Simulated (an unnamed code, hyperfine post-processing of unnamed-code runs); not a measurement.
# Reading the 7Li spectrum of Li2VCl4

Calculated values: DFT, PBEsol+U, plane-wave PAW, default files (PAW set soft_2), collinear spin, scalar-relativistic (unnamed code), contact and point-dipole shifts scaled to 320 K with Θ = 0 K (a pure Curie law); spin-only moments, above the ordering temperature.

```xyz
14
Lattice="-3.6307 3.6873 5.1832 3.6307 -3.6873 5.1832 3.6307 3.6873 -5.1832" Properties=species:S:1:pos:R:3 pbc="T T T"
V     0.0000    3.6873    0.0000
V     0.0000    0.0000    0.0000
Cl    1.7030    1.8436   -0.0148
Cl    0.0000    0.1178    7.8928
Cl    1.9277   -1.8436    5.1684
Cl    3.6307   -0.1178    2.7096
Cl    0.0000    3.8050    2.4736
Cl    3.6307    3.5695   -2.7096
Cl    1.7030    5.5309    0.0148
Cl    1.9277    1.8436    5.1980
Li    1.8153   -1.8436    2.5916
Li    1.8153    1.8436   -2.5916
Li    0.0000    1.8436    3.7282
Li    3.6307    1.8436    1.4550
```

7Li MAS at 2.35 T (38.9 MHz), 30 kHz, 320 K; contact and dipolar shift alone, no orbital or quadrupolar part; lines under 1.5 % of the strongest are left out. NMR lines, with heights relative to the strongest:

```csv
position (ppm),intensity
-286.5,8.2
427.8,100
484.9,84
1256.4,7.0
```

**Question.** Which lines are isotropic ones rather than spinning sidebands, and which Li atoms give them?

Sidebands are spaced by 771 ppm (the spinning rate over the resonance of 38.9 MHz). An isotropic line need not be the tallest: it is the area-weighted centre of its own family of sidebands, and the one that stays put when the rate is changed. Isotropic shifts: 485 ppm for atom 11 and the 1 atom equivalent to it (4 V through links of 92 to 95° (8)), reduced anisotropy 817 ppm; 428 ppm for atom 13 and the 1 atom equivalent to it (6 V through links of 120 to 122° (6)), reduced anisotropy -231 ppm. The families' total areas stand as 1:1; where areas are equal the match rests on the calculation.

Measured cost: 24 s on 4 threads of Arm Neoverse V1, shared host (unnamed code, SCF and fields at the nuclei, PBEsol+U, spin-polarised, Li2VCl4, 14 atoms, k-mesh 4×4×4, cutoff 420 eV).

[Logs are printed without paths, hosts, clocks, repeated set-up lines and the standing remarks that a program may print on its own settings, such as how far it seeks lower states.]

[Hosts, paths, dates, database ids (printed as entryN), source tags and the programs' standing remarks are cut or masked in the printed files.]
